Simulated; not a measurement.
# Te2Mo (layers cut from the bulk crystal): the gap up the ladder of methods

Which level of theory is worth its cost for the gap of Te2Mo (layers cut from the bulk crystal)?

Program: an electronic-structure code. Level of theory: density functionals, hybrids and G0W0, plane waves, PAW. Results are calculated unless marked as measured.

### Step 1. Set-up

The cell holds 3 atoms: 2 Te and 1 Mo. Cell: a = 3.444 Å, b = 3.444 Å, c = 30.500 Å, α = 90.0°, β = 90.0°, γ = 120.0°. It derives from Te2Mo. Vacuum lies along c.

The structure was relaxed with PBEsol-D3(BJ). At the settings of the band run the largest force is still 0.09 eV/Å. The runs that relaxed it are not among those shown. Spin-orbit coupling is left out unless a step names it. The default PAW set here is soft_2. Its files were made with PBE. The Coulomb interaction is cut off across the vacuum.

### Step 2. PBEsol on the 6×6×1 mesh

The cheap functional maps the bands first; the places of the edges decide which points the dearer methods must see.

This step: DFT, PBEsol, plane waves, PAW.

Contents of input.yaml:

```yaml
crystal:
  lattice:
    - [3.4442427173, 0.0, 0.0]
    - [-1.7221213586, 2.98280169, 0.0]
    - [0.0, 0.0, 30.5]
  atoms:
    - { symbol: Te, position: [0.3333333333, 0.6666666667, 0.4404695171] }
    - { symbol: Mo, position: [0.6666666667, 0.3333333333, 0.5] }
    - { symbol: Te, position: [0.3333333333, 0.6666666667, 0.5595304829] }
  periodic: [true, true, false]
kpoints:
  mp_grid: { grid: [6, 6, 1] }
  band_path:
    path:
      - [0, 0, 0]
      - [0.5, 0, 0]
      - [0.3333333333333, 0.3333333333333, 0]
      - [0, 0, 0]
    npoints: 6
hamiltonian:
  xc: pbesol
scf:
  occupations: { method: fermi_dirac, width: 0.02 }
  n_extra_bands: 5
output:
  eigenvalues: true
  forces: true
  stress: true
```

The run is started by

```console
$ dft run input.yaml --threads 32 --pin off --max-ram 129024MiB --backend cuda --events-out ev --progress --plain --runs-dir out --devices 1 --max-vram 157GiB  # rebuilt from the run's record
```

Numbers of over 12 decimals in the logs are rounded to 6 here.

The program printed:

```text
scf.n_extra_bands = 5 over 23 filled bands (N_el = 46.0): the run solves 28 bands
GPUs: using 1 of 1 available (devices: 1).
Engine: dft, aarch64-unknown-linux-gnu
Pseudopotentials: kind: paw
Pseudopotential: Te, paw, valence charge 16, recommended cutoff 420 eV (normal), Te.paw
Pseudopotential: Mo, paw, valence charge 14, recommended cutoff 420 eV (normal), Mo.paw
Functional definition: PBEsol
  exchange = pbesol_x
  correlation = pbesol_c
device memory: the entry about to start is reckoned to put 9.3 GiB on a device that reports 182.5 GiB free (of which the cap on the GPU budget leaves the run 157.0 GiB)
GPU FFT provider: cuFFT
GPU libraries: cuBLAS 13.8.1, cuFFT 12.4.0, cuSOLVER 12.3.2
GPU matrix products: emulated (plane waves: as basis.precision tells), large ones in fixed point in workspaces of 1.00 GiB
Crystal: 3 atoms, lattice volume = 313.342 Å³
Basis set: ecut = 420 eV, 6089 PW (Γ), exchange–correlation on 48×48×432 points (8 copies of the dense FFT grid, shifted against one another)
Bands: 28, of which v1, the nominal top of the filled ones, is band 23 counted from 1 (22 counted from 0)
Symmetry: 12 space group operations
Space group: P-6m2 (ITA 187), of the structure as read, at distance tolerance 6.8e-5 Å
k-points: 7 of 36 (time reversal used)
Non-local potential: Te, projectors of the file, l = 0: 2, l = 1: 2, l = 2: 2, l = 3: 2
Non-local potential: Mo, projectors of the file, l = 0: 3, l = 1: 2, l = 2: 2, l = 3: 1
PAW form: soft (Blöchl's): semilocal exchange-correlation on the pseudo side does not see the compensation charge
PAW frozen core: Te, regenerated for the run's functional, and the local potential with it (the file was generated under x = pbe(κ = 0.804, μ = 0.219515), c = pbe(β = 0.066725))
PAW frozen core: Mo, regenerated for the run's functional, and the local potential with it (the file was generated under x = pbe(κ = 0.804, μ = 0.219515), c = pbe(β = 0.066725))
PAW one-centre angular grid: Te, 590 points (default); XC on 64 Gauss nodes
PAW one-centre angular grid: Mo, 590 points (default); XC on 64 Gauss nodes
Initial density: superposition of atomic densities (neutral atoms: chi_scale 0, normalization atom), corrected by the library's trained network
Initial wavefunctions: pseudopotential atomic-orbital guess
GPU buffer pool allocated for 124416 grid points (all kernels)
GPU transforms: local potential and band sums: pruned to the plane-wave sphere, on 24×24×216
Functional: x = pbesol(κ = 0.804, μ = 0.123457), c = pbesol(β = 0.046)
SCF iter   1: F=—  HF=-18701.262164 eV  |F-HF|=—  |Δ(HF+E_count)|=         —  Δρ=2.94e-3  dr2=1.64e-2  ethr=1.77e-3  ⟨swp⟩=17.1  Hψ=1507  notcnv=0
preconditioner: auto → Resta (q_TF=auto, 1.982 Å⁻¹)  ε∞=2.4  [insulator: Δε(μ)=1.292 eV  Ē_g=7.507 eV  σ=0.020 eV  W_gap=1.00  n_scr=18 (ndim 8)  ℏωp=8.9 eV  f_vac=0.746  D(μ)=0.00/eV (n_scr^D=0)  ε∞_Penn≈2.4  vacuum switching on, ρ_ref=4.1e-3 e/Å³]
SCF iter   2: F=—  HF=-18701.259190 eV  |F-HF|=—  |Δ(HF+E_count)|=   2.97e-3  Δρ=1.40e-3  dr2=5.16e-3  ethr=3.57e-5  ⟨swp⟩=4.0  Hψ=528  notcnv=0  defer=7
SCF iter   3: F=—  HF=-18701.261786 eV  |F-HF|=—  |Δ(HF+E_count)|=   2.60e-3  Δρ=1.18e-3  dr2=1.30e-2  ethr=1.12e-5  ⟨swp⟩=3.7  Hψ=422  notcnv=0  defer=7  recentre
SCF iter   4: F=—  HF=-18701.260769 eV  |F-HF|=—  |Δ(HF+E_count)|=   1.02e-3  Δρ=2.72e-4  dr2=1.56e-4  ethr=1.12e-5  ⟨swp⟩=2.9  Hψ=315  notcnv=0  defer=7
SCF iter   5: F=—  HF=-18701.260697 eV  |F-HF|=—  |Δ(HF+E_count)|=   7.23e-5  Δρ=4.19e-5  dr2=5.99e-6  ethr=3.39e-7  ⟨swp⟩=4.3  Hψ=454  notcnv=0  defer=7
SCF iter   6: F=—  HF=-18701.261046 eV  |F-HF|=—  |Δ(HF+E_count)|=   3.48e-4  Δρ=1.46e-5  dr2=8.63e-7  ethr=1.30e-8  ⟨swp⟩=3.1  Hψ=409  notcnv=0  defer=7
SCF iter   7: F=-18701.261047 eV  HF=-18701.261047 eV  |F-HF|=5.51e-8  |Δ(HF+E_count)|=   1.78e-6  Δρ=3.24e-6  dr2=4.52e-8  ethr=2.17e-10  ⟨swp⟩=16.3  Hψ=1317  notcnv=0
SCF 1 converged in 7 iterations: F = -18701.261047 eV  dr2 = 4.52e-8
[...]
device memory: the entry about to start is reckoned to put 2.0 GiB on a device that reports 182.5 GiB free (of which the cap on the GPU budget leaves the run 157.0 GiB)
NSCF: frozen V_eff on 19 k-points, pencils in batches of 32, up to order 124
SCF converged after 7 iterations
Free energy (F): -18701.261047 eV
Harris-Foulkes:  -18701.261047 eV  (|F-HF|=5.51e-8)
Internal energy: -18701.261047 eV  (E = F + TS)
E sigma→0 (E₀):  -18701.261047 eV
Fermi energy:    -4.260688 eV
--- Per-component energies (eV) ---
  E_band       = -1361.509439
  E_kinetic    = 807.220046
  E_local      = -110930.581587  (includes V_loc(G=0)·N_el)
  E_nonlocal   = -469.477456
  E_hartree    = 55288.800525
  E_xc         = -430.795034
  E_vxc        = -438.979940  (∫ρ·V_xc dr)
  E_paw        = -12314.452781  (= ΣΔE_a)
  E_vpaw       = -907.245966  (= ΣTr[D̂ρ^β])
  E_aug_tail   = -0.000315  (compensation charges beyond the density's cutoff)
  E_ewald      = 49347.066624
  E_core_change = 0.958930  (= ΣΔE_core)
  E_smearing   = -0.000000  (= −TS)
  E_closure    = -0.000000  (closes the sum)
  Σ components = -18701.261047   (vs F -18701.261047, Δ=0.00e0)
--- Forces (eV/Å), atoms counted from 1 ---
  atom   1  Te    -0.00000000    -0.00000000    -0.08864858
  atom   2  Mo    -0.00000000     0.00000000     0.00000000
  atom   3  Te    -0.00000000    -0.00000000     0.08864858
  max |Σ_I F_I| component: 2.31e-17 eV/Å
--- 2D stress c σ (N/m, compression-positive) ---
        1.757245       0.000000       0.000000
        0.000000       1.757245       0.000000
        0.000000       0.000000       0.000000
  P = ½ c Tr σ = 1.7572 N/m
--- Band table (eV; the first three rows and the last of 7) ---
[... rows of the band table ...]
  ° read free of the cell's end (the report's vacuum.weakly_bound_levels)
```

Run time: 1.6 s. Hardware: 1 × NVIDIA GB200 with 32 threads of Arm Neoverse V2, shared host; peak memory 1.2 GiB; 4 s of CPU time.

Reading the cycles: dr2 is the Hartree energy of the density residual (eV), the measure of convergence; HF is the Harris–Foulkes estimate of the energy, which meets the free energy F at convergence.

Numbers from this step:

| Property | Result |
| --- | --- |
| filled bands | 23 |
| gap | 1.271 eV |
| valence top at | K |
| conduction bottom at | k = (0.167, 0.167, 0.000) |
| least direct gap | 1.320 eV |
| cell height | 30.50 Å |
| thickness between outer atoms | 3.631 Å |
| ionisation potential (top face) | 4.885 eV |
| electron affinity (top face) | 3.614 eV |

The gap is indirect, with the least direct gap 0.05 eV higher.

### Step 3. PBEsol+SOC on the 6×6×1 mesh

The many-body steps leave out spin-orbit coupling, so its effect is taken from a two-component run, with twice the bands.

This step: DFT, PBEsol with spin-orbit coupling, plane waves, PAW.

input.yaml, the sections that differ from step 2:

```yaml
kpoints:
  mp_grid: { grid: [6, 6, 1] }
  band_path:
    path:
      - [0.0, 0.0, 0.0]
      - [0.5, 0.0, 0.0]
      - [0.3333333333, 0.3333333333, 0.0]
      - [0.1666666667, 0.1666666667, 0.0]
    npoints: 1
scf:
  occupations: { method: fermi_dirac, width: 0.02 }
  n_extra_bands: 10
magnetization:
  noncollinear: true
  spin_orbit: true
# crystal, hamiltonian, output: as in step 2
```

The program printed:

```text
[...]
GPUs: using 1 of 1 available (devices: 1).
[...]
non-collinear run that drives no moment, with spin-orbit: no starting moment large enough to seed its density (crystal.atoms[].spin), no starting occupations that ask for one, no magnetisation constraint and no magnetic field, so the semilocal B_xc is pinned to zero
[...]
GPU FFT provider: cuFFT
GPU libraries: cuBLAS 13.8.1, cuFFT 12.4.0, cuSOLVER 12.3.2
[...]
Crystal: 3 atoms, lattice volume = 313.342 Å³
Basis set: ecut = 420 eV, 6089 PW (Γ), exchange–correlation on 48×48×432 points (8 copies of the dense FFT grid, shifted against one another)
Bands: 56, of which v1, the nominal top of the filled ones, is band 46 counted from 1 (45 counted from 0)
Symmetry: 12 space group operations + 12 with time reversal
[...]
k-points: 7 of 36 (time reversal used)
[...]
Absolute magnetization: 0.0000 μB (∫|m|)
  site 0: m = (+0.0000, +0.0000, +0.0000) μB, |m| = 0.0000 μB  (R = 1.11 Å)
  site 1: m = (+0.0000, +0.0000, +0.0000) μB, |m| = 0.0000 μB  (R = 1.11 Å)
  site 2: m = (+0.0000, +0.0000, +0.0000) μB, |m| = 0.0000 μB  (R = 1.11 Å)
Free energy (F): -18707.703877 eV
[...]
Internal energy: -18707.703877 eV  (E = F + TS)
E sigma→0 (E₀):  -18707.703877 eV
Fermi energy:    -4.207907 eV
[...]
--- Forces (eV/Å), atoms counted from 1 ---
  atom   1  Te    -0.00000000    -0.00000000    -0.10167562
  atom   2  Mo     0.00000000     0.00000000     0.00000000
  atom   3  Te    -0.00000000    -0.00000000     0.10167562
  max |Σ_I F_I| component: 1.39e-17 eV/Å
--- 2D stress c σ (N/m, compression-positive) ---
        1.811862       0.000000       0.000000
        0.000000       1.811862       0.000000
        0.000000       0.000000       0.000000
  P = ½ c Tr σ = 1.8119 N/m
--- Band table (eV; the first three rows and the last of 7) ---
[... rows of the band table ...]
  ° read free of the cell's end (the report's vacuum.weakly_bound_levels)
[key lines of the parts left out:]
SCF converged after 9 iterations
Magnetization: |M| = 0.0000 μB,  M = (+0.0000, +0.0000, +0.0000) μB
```

The job ended after 1.7 s (1 × NVIDIA GB200 with 32 threads; peak memory 1.3 GiB; 5.7 s of CPU time).

Numbers from this step:

- gap: 1.119 eV
- valence top at: K
- conduction bottom at: k = (0.167, 0.167, 0.000)
- least direct gap: 1.183 eV
- cell height: 30.50 Å
- thickness between outer atoms: 3.631 Å
- ionisation potential (top face): 4.756 eV
- electron affinity (top face): 3.637 eV

The gap stands −0.15 eV against PBEsol.

### Step 4. r2SCAN on the 6×6×1 mesh

r2SCAN sits between gradient functionals and hybrids in what it does to gaps, at little more than semilocal cost.

This step: DFT, r2SCAN, plane waves, PAW.

input.yaml: that of step 3 with these lines changed.

```diff
@@ -20,9 +20,6 @@
 hamiltonian:
-  xc: pbesol
+  xc: r2scan
 scf:
-  occupations: { method: fermi_dirac, width: 0.02 }
-  n_extra_bands: 10
-magnetization:
-  noncollinear: true
-  spin_orbit: true
+  occupations: { method: fixed }
+  n_extra_bands: 5
 output:
```

The program printed:

```text
[...]
GPUs: using 1 of 1 available (devices: 1).
[...]
GPU FFT provider: cuFFT
GPU libraries: cuBLAS 13.8.1, cuFFT 12.4.0, cuSOLVER 12.3.2
[...]
Crystal: 3 atoms, lattice volume = 313.342 Å³
Basis set: ecut = 500 eV, 7959 PW (Γ), exchange–correlation on 108×108×900 points (64 copies of the dense FFT grid, shifted against one another)
[...]
atom   3  Te    -0.00000000    -0.00000000     0.25821964
  max |Σ_I F_I| component: 1.39e-17 eV/Å
--- 2D stress c σ (N/m, compression-positive) ---
        4.596434       0.000000       0.000000
        0.000000       4.596434       0.000000
        0.000000       0.000000       0.000000
  P = ½ c Tr σ = 4.5964 N/m
--- Band table (eV; the first three rows and the last of 7) ---
[... rows of the band table ...]
  ° read free of the cell's end (the report's vacuum.weakly_bound_levels)
[key lines of the parts left out:]
SCF converged after 7 iterations
Free energy (F): -18957.999823 eV
Fermi energy:    -4.940578 eV
```

Wall time 1.7 s (1 × NVIDIA GB200 with 32 threads); peak memory 1.5 GiB.

This step gave:

| Item | Value |
| --- | --- |
| gap | 1.385 eV |
| valence top at | K |
| conduction bottom at | k = (0.167, 0.167, 0.000) |
| least direct gap | 1.410 eV |
| ionisation potential (top face) | 4.940 eV |
| electron affinity (top face) | 3.556 eV |

The gap stands +0.11 eV against PBEsol.

### Step 5. HSE06 on the 6×6×1 mesh

HSE06 mixes in a quarter of exact exchange at short range. Exchange couples all pairs of k points, which makes a full band path dear, so levels are read on the mesh and at chosen points.

This step: DFT, HSE06, plane waves, PAW.

input.yaml: that of step 4 with these lines changed.

```diff
@@ -20,3 +20,3 @@
 hamiltonian:
-  xc: r2scan
+  xc: hse06
 scf:
@@ -26,3 +26 @@
   eigenvalues: true
-  forces: true
-  stress: true
```

The program printed:

```text
[...]
GPUs: using 1 of 1 available (devices: 1).
[...]
davidson cushion auto → on  (no smearing: the cushion is to keep the highest requested band from converging to the state above it; pin scf.eigensolver.cushion to override)
[...]
GPU FFT provider: cuFFT
GPU libraries: cuBLAS 13.8.1, cuFFT 12.4.0, cuSOLVER 12.3.2
[...]
Crystal: 3 atoms, lattice volume = 313.342 Å³
Basis set: ecut = 420 eV, 6089 PW (Γ)
[...]
Free energy (F): -18927.540371 eV
Frozen-core exchange: fock
[...]
Internal energy: -18927.540371 eV  (E = F + TS)
E sigma→0 (E₀):  -18927.540371 eV
Fermi energy:    -5.139193 eV
[...]
--- Band table (eV; the first three rows and the last of 7) ---
[... rows of the band table ...]
  the weakly bound empty levels are not read free of the cell's end (exact_exchange)
```

The job ended after 4.5 s (1 × NVIDIA GB200 with 32 threads; peak memory 1.8 GiB).

This step gave:

| Quantity | Value |
| --- | --- |
| gap | 1.729 eV |
| valence top at | K |
| conduction bottom at | k = (0.167, 0.167, 0.000) |
| least direct gap | 1.800 eV |
| ionisation potential (top face) | 5.139 eV |
| electron affinity (top face) | 3.410 eV |

The gap stands +0.46 eV against PBEsol.

[end of part 1 of 2]

[Paths, hosts, dates, memory and timing lines, banners, echoed tables and standing remarks are left out of the program output.]

[Logs are printed without paths, hosts, clocks, repeated set-up lines and the standing remarks that a program may print on its own settings, such as how far it seeks lower states.]

[Runs of the session that timed out or met a known fault of the program may be left out.]

[Cells called generated may have been cut or substituted from an entry of the Crystallography Open Database or the Materials Project.]

[Hosts, paths, dates, database ids (printed as entryN), source tags and the programs' standing remarks are cut or masked in the printed files.]
